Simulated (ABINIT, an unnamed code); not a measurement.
## Cs (Im-3m): electron-phonon coupling

How strong is the electron-phonon coupling in Cs (Im-3m)?

Method: DFT PBE, scalar-relativistic, plane waves, PseudoDojo norm-conserving pseudopotentials, in ABINIT 10.8.3.

Most raw output is cut from this account.

## 1. Starting point

Symmetry: Im-3m, No. 229, cubic system. Conventional cell: a = 6.067 Å, b = 6.067 Å, c = 6.067 Å, α = 90.00°, β = 90.00°, γ = 90.00°.

## 2. A probe with smearing

A first run with smearing and empty bands tells whether the crystal has a gap, which decides between fixed occupations and smearing later on.

The input, probe.abi:

```
# ground state
tolvrs 1.0d-08
prtden 1
prtwf 1

# basis, mesh and filling
ecut 19.0
ngkpt 4 4 4
nshiftk 1
shiftk 0.0 0.0 0.0
istwfk *1
occopt 7
tsmear 0.005
nband 10
nstep 100
diemac 9.0
prtebands 0
prtgsr 0

# cell and atoms
acell 3*1.0 Angstrom
rprim 
    -3.0335 3.0335 3.0335
    3.0335 -3.0335 3.0335
    3.0335 3.0335 -3.0335
ntypat 1
znucl 55
natom 1
typat 1
xred 
    0.0 0.0 0.0
pp_dirpath "./pseudo"
pseudos "Cs.upf"
```

Started as:

```
$ OMP_NUM_THREADS=1 mpirun -n 4 abinit probe.abi > probe.log
```

Wall time 3.4 s (4 MPI ranks of Arm Neoverse V2, shared host).

Numbers from this step:

* volume per atom: 111.7 Å³
* pressure: 0.1143 GPa
* gap on the k-mesh: 0 eV

No gap opens on this mesh, so smearing is kept; the printed pressure holds the stress of the finite basis too.

## 3. Relaxing the cell and atoms

The harmonic expansion needs vanishing forces, and a free crystal bears no stress, so cell and atoms are brought to rest. Stress is more sensitive to the basis than forces are: the last 3 Ha under the cutoff are smoothed with ecutsm, and the cutoff is raised above that of the later runs.

The input, relax.abi:

```
# relaxation
ionmov 2
optcell 2
dilatmx 1.08
ntime 40
tolmxf 1.0d-05
tolvrs 1.0d-14
prtwf 0
prtden 0
chksymtnons 0

# basis, mesh and filling
ecut 25.0
ecutsm 3.0
ngkpt 6 6 6
nshiftk 1
shiftk 0.0 0.0 0.0
istwfk *1
occopt 7
tsmear 0.01
nband 10
nstep 100
diemac 1000000.0
prtebands 0
prtgsr 0

# cell and atoms
acell 3*1.0 Angstrom
rprim 
    -3.0335 3.0335 3.0335
    3.0335 -3.0335 3.0335
    3.0335 3.0335 -3.0335
ntypat 1
znucl 55
natom 1
typat 1
xred 
    0.0 0.0 0.0
pp_dirpath "./pseudo"
pseudos "Cs.upf"
```

Started as:

```
$ OMP_NUM_THREADS=1 mpirun -n 4 abinit relax.abi > relax.log
```

Wall time 33 s (4 MPI ranks); 2.2 min of CPU time.

Relaxation path:

| step | energy less that of the first step (eV) | largest force (eV/Å) | volume (Å³) |
| --- | --- | --- | --- |
| 1 | 0.0000 | 0.0000 | 111.66 |
| 2 | 0.0000 | 0.0000 | 111.69 |
| 3 | -0.0016 | 0.0000 | 116.84 |
| 4 | -0.0016 | 0.0000 | 117.06 |

| conventional cell, symmetrised | before | after | change |
| --- | --- | --- | --- |
| a (Å) | 6.067 | 6.163 | +1.6 % |
| b (Å) | 6.067 | 6.163 | +1.6 % |
| c (Å) | 6.067 | 6.163 | +1.6 % |
| volume (Å³/atom) | 111.66 | 117.06 | +4.8 % |

The relaxed structure:

```xyz
1
Lattice="-3.0816 3.0816 3.0816 3.0816 -3.0816 3.0816 3.0816 3.0816 -3.0816" Properties=species:S:1:pos:R:3 pbc="T T T"
Cs    0.0000    0.0000    0.0000
```

Numbers from this step:

```
volume per atom : 117.1 Å³
pressure        : 1.57e-4 GPa
```

The volume changes by +4.8 % in this run and stands +4.8 % from the first cell.

## 4. Self-consistent run for the response

The response is built on these wavefunctions, so the potential is converged far more tightly than an energy would need. Smearing stays on, as the first look found no gap above 0.3 eV.

The input, gs.abi:

```
# ground state
tolvrs 1.0d-16
prtden 1
prtwf 1

# basis, mesh and filling
ecut 19.0
ngkpt 8 8 8
nshiftk 1
shiftk 0.0 0.0 0.0
istwfk *1
occopt 7
tsmear 0.01
nband 10
nstep 100
diemac 1000000.0
prtebands 0
prtgsr 0

# cell and atoms
acell 3*1.0 Angstrom
rprim 
    -3.081617079 3.081617079 3.081617079
    3.081617079 -3.081617079 3.081617079
    3.081617079 3.081617079 -3.081617079
ntypat 1
znucl 55
natom 1
typat 1
xred 
    0.0 0.0 0.0
pp_dirpath "./pseudo"
pseudos "Cs.upf"
```

Started as:

```
$ OMP_NUM_THREADS=1 mpirun -n 4 abinit gs.abi > gs.log
```

It took 10 s on 4 MPI ranks.

Numbers from this step:

| Property | Result |
| --- | --- |
| pressure | -0.005317 GPa |

The cell stands at -0.0053 GPa, close enough for phonons.

## 5. Linear response at Γ

At q = 0 one unit cell holds all displacements. The response is solved for single atoms along the cell's directions, and symmetry skips those that follow from others. The crystal is treated as a metal, which screens a static field, so no field response is asked.

The input, dfpt_gamma.abi:

```

# common to the responses
getwfk_filepath "gso_WFK"
kptopt 2
nqpt 1
qpt 0.0 0.0 0.0
asr 0
chneut 0

# displacements
rfphon 1
rfatpol 1 1
rfdir 1 1 1
tolvrs 1.0d-10
prtwf 0
prtpot 1

# basis, mesh and filling
ecut 19.0
ngkpt 8 8 8
nshiftk 1
shiftk 0.0 0.0 0.0
istwfk *1
occopt 7
tsmear 0.01
nband 10
nstep 100
diemac 1000000.0
prtebands 0
prtgsr 0

# cell and atoms
acell 3*1.0 Angstrom
rprim 
    -3.081617079 3.081617079 3.081617079
    3.081617079 -3.081617079 3.081617079
    3.081617079 3.081617079 -3.081617079
ntypat 1
znucl 55
natom 1
typat 1
xred 
    0.0 0.0 0.0
pp_dirpath "./pseudo"
pseudos "Cs.upf"
```

Started as:

```
$ OMP_NUM_THREADS=1 mpirun -n 4 abinit dfpt_gamma.abi > dfpt_gamma.log
```

It took 18 s on 4 MPI ranks.

With one atom there are acoustic modes alone, which should vanish; they come out at 1.81 cm⁻¹ in size, the error that the sum rule removes later.

## 6. Phonons on a q mesh

Linear response treats each wavevector of the 4×4×4 mesh in the unit cell; the first-order potentials are kept for the electron-phonon matrix elements.

The input, dfpt_q.abi:

```
ndtset 7

# wavevectors
qpt1 0.25 0.0 0.0
qpt2 0.5 0.0 0.0
qpt3 0.25 0.25 0.0
qpt4 0.25 0.25 0.25
qpt5 -0.25 0.25 0.25
qpt6 0.5 0.5 0.25
qpt7 0.5 0.5 0.5

# displacements
getwfk_filepath "gso_WFK"
getwfq_filepath "gso_WFK"
kptopt 3
nqpt 1
rfphon 1
rfatpol 1 1
rfdir 1 1 1
tolvrs 1.0d-10
prtwf 0
prtpot 1

# basis, mesh and filling
ecut 19.0
ngkpt 8 8 8
nshiftk 1
shiftk 0.0 0.0 0.0
istwfk *1
occopt 7
tsmear 0.01
nband 10
nstep 100
diemac 1000000.0
prtebands 0
prtgsr 0

# cell and atoms
acell 3*1.0 Angstrom
rprim 
    -3.081617079 3.081617079 3.081617079
    3.081617079 -3.081617079 3.081617079
    3.081617079 3.081617079 -3.081617079
ntypat 1
znucl 55
natom 1
typat 1
xred 
    0.0 0.0 0.0
pp_dirpath "./pseudo"
pseudos "Cs.upf"
```

Started as:

```
$ OMP_NUM_THREADS=1 mpirun -n 4 abinit dfpt_q.abi > dfpt_q.log
```

The job ended after 20 min (4 MPI ranks).

Read from the output:

```yaml
lowest_mode_on_the_q_mesh_acoustic_ones_at_the_zone_centre_apart: 5.03 cm⁻¹
```

Frequencies (cm⁻¹) before the sum rule at the irreducible wavevectors but Γ, which is solved apart; negative means imaginary. Frequencies by wavevector:

| q (fractions) | star | mode 1 | mode 2 | mode 3 |
| --- | --- | --- | --- | --- |
| 0.25 0 0 | 12 | 5.03 | 15.21 | 24.03 |
| 0.5 0 0 | 6 | 6.96 | 21.65 | 34.94 |
| 0.25 0.25 0 | 24 | 13.27 | 24.17 | 31.84 |
| 0.25 0.25 0.25 | 2 | 25.96 | 25.96 | 25.96 |
| -0.25 0.25 0.25 | 6 | 22.18 | 22.18 | 24.14 |
| 0.5 0.5 0.25 | 12 | 22.54 | 27.57 | 33.58 |
| 0.5 0.5 0.5 | 1 | 32.59 | 32.59 | 32.59 |

## 7. Dispersion

anaddb transforms the dynamical matrices to force constants and back along the path; points of the mesh come back as solved, but for the sum rule and, in polar crystals, the LO-TO term at Γ; the rest is interpolation.

The input, anaddb.abi:

```
ddb_filepath "all_DDB"
output_file "anaddb.abo"
outdata_prefix "anaddb"
ifcflag 1
ngqpt 4 4 4
nqshft 1
q1shft 0.0 0.0 0.0
asr 1
chneut 0
dipdip 0
dipquad 0
quadquad 0
enunit 0
eivec 0
nph1l 62
qph1l 
    0.0 0.0 0.0 1.0
    0.05 -0.05 0.05 1.0
    0.1 -0.1 0.1 1.0
    0.15 -0.15 0.15 1.0
    0.2 -0.2 0.2 1.0
    0.25 -0.25 0.25 1.0
    0.3 -0.3 0.3 1.0
    0.35 -0.35 0.35 1.0
    0.4 -0.4 0.4 1.0
    0.45 -0.45 0.45 1.0
    0.5 -0.5 0.5 1.0
    0.45 -0.45 0.5 1.0
    0.4 -0.4 0.5 1.0
    0.35 -0.35 0.5 1.0
    0.3 -0.3 0.5 1.0
    0.25 -0.25 0.5 1.0
    0.2 -0.2 0.5 1.0
    0.15 -0.15 0.5 1.0
    0.1 -0.1 0.5 1.0
    0.05 -0.05 0.5 1.0
    0.0 0.0 0.5 1.0
    0.0 0.0 0.45 1.0
    0.0 0.0 0.4 1.0
    0.0 0.0 0.35 1.0
    0.0 0.0 0.3 1.0
    0.0 0.0 0.25 1.0
    0.0 0.0 0.2 1.0
    0.0 0.0 0.15 1.0
    0.0 0.0 0.1 1.0
    0.0 0.0 0.05 1.0
    0.0 0.0 0.0 1.0
    0.025 0.025 0.025 1.0
    0.05 0.05 0.05 1.0
    0.075 0.075 0.075 1.0
    0.1 0.1 0.1 1.0
    0.125 0.125 0.125 1.0
    0.15 0.15 0.15 1.0
    0.175 0.175 0.175 1.0
    0.2 0.2 0.2 1.0
    0.225 0.225 0.225 1.0
    0.25 0.25 0.25 1.0
    0.275 0.175 0.275 1.0
    0.3 0.1 0.3 1.0
    0.325 0.025 0.325 1.0
    0.35 -0.05 0.35 1.0
    0.375 -0.125 0.375 1.0
    0.4 -0.2 0.4 1.0
    0.425 -0.275 0.425 1.0
    0.45 -0.35 0.45 1.0
    0.475 -0.425 0.475 1.0
    0.5 -0.5 0.5 1.0
    0.25 0.25 0.25 1.0
    0.225 0.225 0.275 1.0
    0.2 0.2 0.3 1.0
    0.175 0.175 0.325 1.0
    0.15 0.15 0.35 1.0
    0.125 0.125 0.375 1.0
    0.1 0.1 0.4 1.0
    0.075 0.075 0.425 1.0
    0.05 0.05 0.45 1.0
    0.025 0.025 0.475 1.0
    0.0 0.0 0.5 1.0
```

The input, mrgddb.in:

```
all_DDB
merged
8
dfpt_gammao_DDB
dfpt_qo_DS1_DDB
dfpt_qo_DS2_DDB
dfpt_qo_DS3_DDB
dfpt_qo_DS4_DDB
dfpt_qo_DS5_DDB
dfpt_qo_DS6_DDB
dfpt_qo_DS7_DDB
```

Started as:

```
$ mrgddb < mrgddb.in > mrgddb.log
$ OMP_NUM_THREADS=1 anaddb anaddb.abi > anaddb.log
```

Wall time 0.53 s (1 thread).

Numbers from this step:

```
lowest frequency on the path : 0 cm⁻¹
```

Anaddb. The phonon branches at the labelled points (cm⁻¹):

| point | branch 1 | branch 2 | branch 3 |
| --- | --- | --- | --- |
| Γ | 0 | 0 | 0 |
| halfway | 22 | 22 | 24 |
| H | 33 | 33 | 33 |
| halfway | 23 | 28 | 34 |
| N | 7 | 22 | 35 |
| halfway | 5 | 15 | 24 |
| Γ | 0 | 0 | 0 |
| halfway | 14 | 14 | 28 |
| P | 26 | 26 | 26 |
| halfway | 17 | 31 | 31 |
| H | 33 | 33 | 33 |
| jump to P | 26 | 26 | 26 |
| halfway | 16 | 24 | 33 |
| N | 7 | 22 | 35 |

All branches are real along the path.

## 8. Density of states

Sums over the zone need many more wavevectors than were solved, so the interpolation is sampled on a dense mesh.

The input, anaddb.abi:

```
ddb_filepath "all_DDB"
output_file "anaddb.abo"
outdata_prefix "anaddb"
ifcflag 1
ngqpt 4 4 4
nqshft 1
q1shft 0.0 0.0 0.0
asr 1
chneut 0
dipdip 0
dipquad 0
quadquad 0
prtdos 2
ng2qpt 10 10 10
dosdeltae 4.5563e-06
ntemper 11
temperinc 100.0
tempermin 0.0
```

Started as:

```
$ OMP_NUM_THREADS=1 anaddb anaddb.abi > anaddb.log
```

It took 0.52 s on 1 thread.

This step gave:

* share of modes beyond 3i cm⁻¹ on the dense interpolated mesh: 0
* zero-point energy per atom: 4.14 meV
* heat capacity at 300 K: 24.92 J/(mol atoms K)
* vibrational entropy at 300 K: 82.72 J/(mol atoms K)

Tetrahedra. The phonon density of states by wavenumber; read off at these points:

wavenumber (cm⁻¹), phonon density of states (1/cm⁻¹/cell) and a bar:
```
    -30.0      0.000 
    -27.0      0.000 
    -25.0      0.000 
    -22.0      0.000 
    -20.0      0.000 
    -17.0      0.000 
    -15.0      0.000 
    -12.0      0.000 
     -9.0      0.000 
     -7.0      0.000 
     -4.0      0.000 
     -2.0      0.000 
      1.0      0.000 
      3.0      0.003 
      6.0      0.014 ##
      9.0      0.065 ########
     11.0      0.086 ##########
     14.0      0.112 ##############
     16.0      0.093 ###########
     19.0      0.086 ##########
     21.0      0.104 #############
     22.0      0.133 ################
     24.0      0.124 ###############
     26.0      0.111 #############
     29.0      0.086 ##########
     32.0      0.249 ##############################
     34.0      0.077 #########
     37.0      0.000 
     39.0      0.000 
     42.0      0.000 
     44.0      0.000 
     47.0      0.000 
     50.0      0.000 
     52.0      0.000 
     55.0      0.000 
     57.0      0.000 
     60.0      0.000 
     62.0      0.000 
     65.0      0.000
```

Harmonic thermodynamic functions per atom, summed over the density of states scaled to three modes an atom; melting is ignored. Thermodynamic functions:

| T (K) | F_vib (meV/atom) | S (J/mol-atom/K) | C_V (J/mol-atom/K) |
| --- | --- | --- | --- |
| 0 | 4.14 | 0 | 0 |
| 50 | -6.53 | 38.49 | 24.01 |
| 100 | -31.35 | 55.43 | 24.7 |
| 200 | -98.72 | 72.63 | 24.88 |
| 300 | -179.6 | 82.72 | 24.92 |
| 400 | -269.2 | 89.89 | 24.93 |
| 500 | -365.4 | 95.46 | 24.93 |
| 600 | -466.7 | 100 | 24.94 |
| 700 | -572.4 | 103.8 | 24.94 |
| 800 | -681.8 | 107.2 | 24.94 |
| 900 | -794.4 | 110.1 | 24.94 |
| 1000 | -910 | 112.7 | 24.94 |

At 300 K the heat capacity has reached 100 % of the Dulong-Petit value.

## 9. Levels on a dense mesh

The coupling is a sum over pairs of states at the Fermi level and needs a much denser mesh than the density does.

The input, nscf.abi:

```
# bands on a dense mesh
iscf -2
getden_filepath "gso_DEN"
tolwfr 1.0d-16
nbdbuf 2
prtwf 1

# basis, mesh and filling
ecut 19.0
ngkpt 16 16 16
nshiftk 1
shiftk 0.0 0.0 0.0
istwfk *1
occopt 7
tsmear 0.01
nband 10
nstep 100
diemac 1000000.0
prtebands 0
prtgsr 0

# cell and atoms
acell 3*1.0 Angstrom
rprim 
    -3.081617079 3.081617079 3.081617079
    3.081617079 -3.081617079 3.081617079
    3.081617079 3.081617079 -3.081617079
ntypat 1
znucl 55
natom 1
typat 1
xred 
    0.0 0.0 0.0
pp_dirpath "./pseudo"
pseudos "Cs.upf"
```

Started as:

```
$ OMP_NUM_THREADS=1 mpirun -n 4 abinit nscf.abi > nscf.log
```

Wall time 28 s (4 MPI ranks); 1.9 min of CPU time.

## 10. Electron-phonon sums

The double-delta sum over the Fermi surface is done by tetrahedra, which need no width.

The input, eph.abi:

```
# electron-phonon driver
optdriver 7
eph_task 1
getwfk_filepath "nscfo_WFK"
getddb_filepath "all_DDB"
getdvdb_filepath "all_DVDB"
ddb_ngqpt 4 4 4
eph_intmeth 2
eph_fsewin 0.15
symdynmat 0
dipdip 0
dipquad 0
quadquad 0
ph_ngqpt 12 12 12
ph_nqshift 1
ph_qshift 0.0 0.0 0.0
ph_intmeth 1
ph_smear 3.0 meV
ph_ndivsm 8
ph_nqpath 6
ph_qpath 
    0.0 0.0 0.0
    0.5 -0.5 0.5
    0.0 0.0 0.5
    0.0 0.0 0.0
    0.25 0.25 0.25
    0.5 -0.5 0.5
prtphdos 0

# basis, mesh and filling
ecut 19.0
ngkpt 16 16 16
nshiftk 1
shiftk 0.0 0.0 0.0
istwfk *1
occopt 7
tsmear 0.01
nband 10
nstep 100
diemac 1000000.0
prtebands 0
prtgsr 0

# cell and atoms
acell 3*1.0 Angstrom
rprim 
    -3.081617079 3.081617079 3.081617079
    3.081617079 -3.081617079 3.081617079
    3.081617079 3.081617079 -3.081617079
ntypat 1
znucl 55
natom 1
typat 1
xred 
    0.0 0.0 0.0
pp_dirpath "./pseudo"
pseudos "Cs.upf"
```

Started as:

```
$ mrgdv merge all_DVDB dfpt_gammao_POT1 dfpt_qo_DS1_POT1 dfpt_qo_DS1_POT2 dfpt_qo_DS2_POT1 dfpt_qo_DS2_POT2 dfpt_qo_DS3_POT1 dfpt_qo_DS3_POT3 dfpt_qo_DS4_POT1 dfpt_qo_DS5_POT1 dfpt_qo_DS6_POT1 dfpt_qo_DS6_POT3 dfpt_qo_DS7_POT1
$ OMP_NUM_THREADS=1 mpirun -n 4 abinit eph.abi > eph.log
```

Wall time 1.7 min (4 MPI ranks).

Read from the output:

```yaml
electron_phonon_coupling_constant: 0.1479
density_of_states_at_the_fermi_level: 1.379 states/eV/cell
logarithmic_mean_frequency_weighted_by_the_coupling: 28.5 K
```

Couplings of single modes at the solved wavevectors; frequencies and widths converted from Hartree. Mode couplings:

| q (fractions) | mode | frequency (cm⁻¹) | lambda | linewidth (GHz) |
| --- | --- | --- | --- | --- |
| 0.25 0 0 | 1 | 5.3 | 0.0103 | 0 |
| 0.25 0 0 | 2 | 15.3 | 8.00e-4 | 0 |
| 0.25 0 0 | 3 | 24.1 | 0.1623 | 1.52 |
| 0.5 0 0 | 1 | 7.2 | 0.0047 | 0 |
| 0.5 0 0 | 2 | 21.7 | 3.00e-4 | 0 |
| 0.5 0 0 | 3 | 35 | 0.0522 | 1.03 |
| 0.25 0.25 0 | 1 | 13.4 | 0.1539 | 0.44 |
| 0.25 0.25 0 | 2 | 24.2 | 0.0204 | 0.19 |
| 0.25 0.25 0 | 3 | 31.9 | 0.0418 | 0.68 |
| 0.25 0.25 0.25 | 1 | 26 | 0.0416 | 0.45 |
| 0.25 0.25 0.25 | 2 | 26 | 0.0416 | 0.45 |
| 0.25 0.25 0.25 | 3 | 26 | 0.0415 | 0.45 |
| -0.25 0.25 0.25 | 1 | 22.3 | 0.031 | 0.25 |
| -0.25 0.25 0.25 | 2 | 22.3 | 0.031 | 0.25 |
| -0.25 0.25 0.25 | 3 | 24.2 | 0.0777 | 0.73 |
| 0.5 0.5 0.25 | 1 | 22.6 | 0.0164 | 0.13 |
| 0.5 0.5 0.25 | 2 | 27.6 | 0.0157 | 0.19 |
| 0.5 0.5 0.25 | 3 | 33.6 | 0.0299 | 0.54 |
| 0.5 0.5 0.5 | 1 | 32.6 | 0.0096 | 0.16 |
| 0.5 0.5 0.5 | 2 | 32.6 | 0.0096 | 0.16 |
| 0.5 0.5 0.5 | 3 | 32.6 | 0.0075 | 0.13 |

ω_log is not in the output file: it is worked out here from the mode couplings with the weights of the stars. The run also writes an interpolated α²F; it is smeared by 3 meV, which distorts soft spectra, and is not used here.

λ sums to 0.15 on the q mesh, where the acoustic modes at Γ count as zero; the strongest single coupling, 0.16, is that of mode 3 at q = (0.25 0 0) (the Gaussian sums give totals of 0.24 and 0.19).

## 11. Electron-phonon sums

The same sum with Gaussians of 0.14 eV shows how far λ hangs on the way of summing.

Edit eph.abi of step 10 so:

```diff
@@ -7,3 +7,4 @@
 ddb_ngqpt 4 4 4
-eph_intmeth 2
+eph_intmeth 1
+eph_fsmear 0.005
 eph_fsewin 0.15
```

Started as:

```
$ OMP_NUM_THREADS=1 mpirun -n 4 abinit eph.abi > eph.log
```

Wall time 3.7 min (4 MPI ranks); 15 min of CPU time.

Numbers from this step:

```
electron-phonon coupling constant                   : 0.2356
logarithmic mean frequency weighted by the coupling : 17.2 K
```

(Continued in part 2 of 2.)

[Host names and launcher messages were left out of these logs when they were recorded.]

[Logs are printed without paths, hosts, clocks, repeated set-up lines and the standing remarks that a program may print on its own settings, such as how far it seeks lower states.]

[Hosts, paths, dates, database ids (printed as entryN), source tags and the programs' standing remarks are cut or masked in the printed files.]
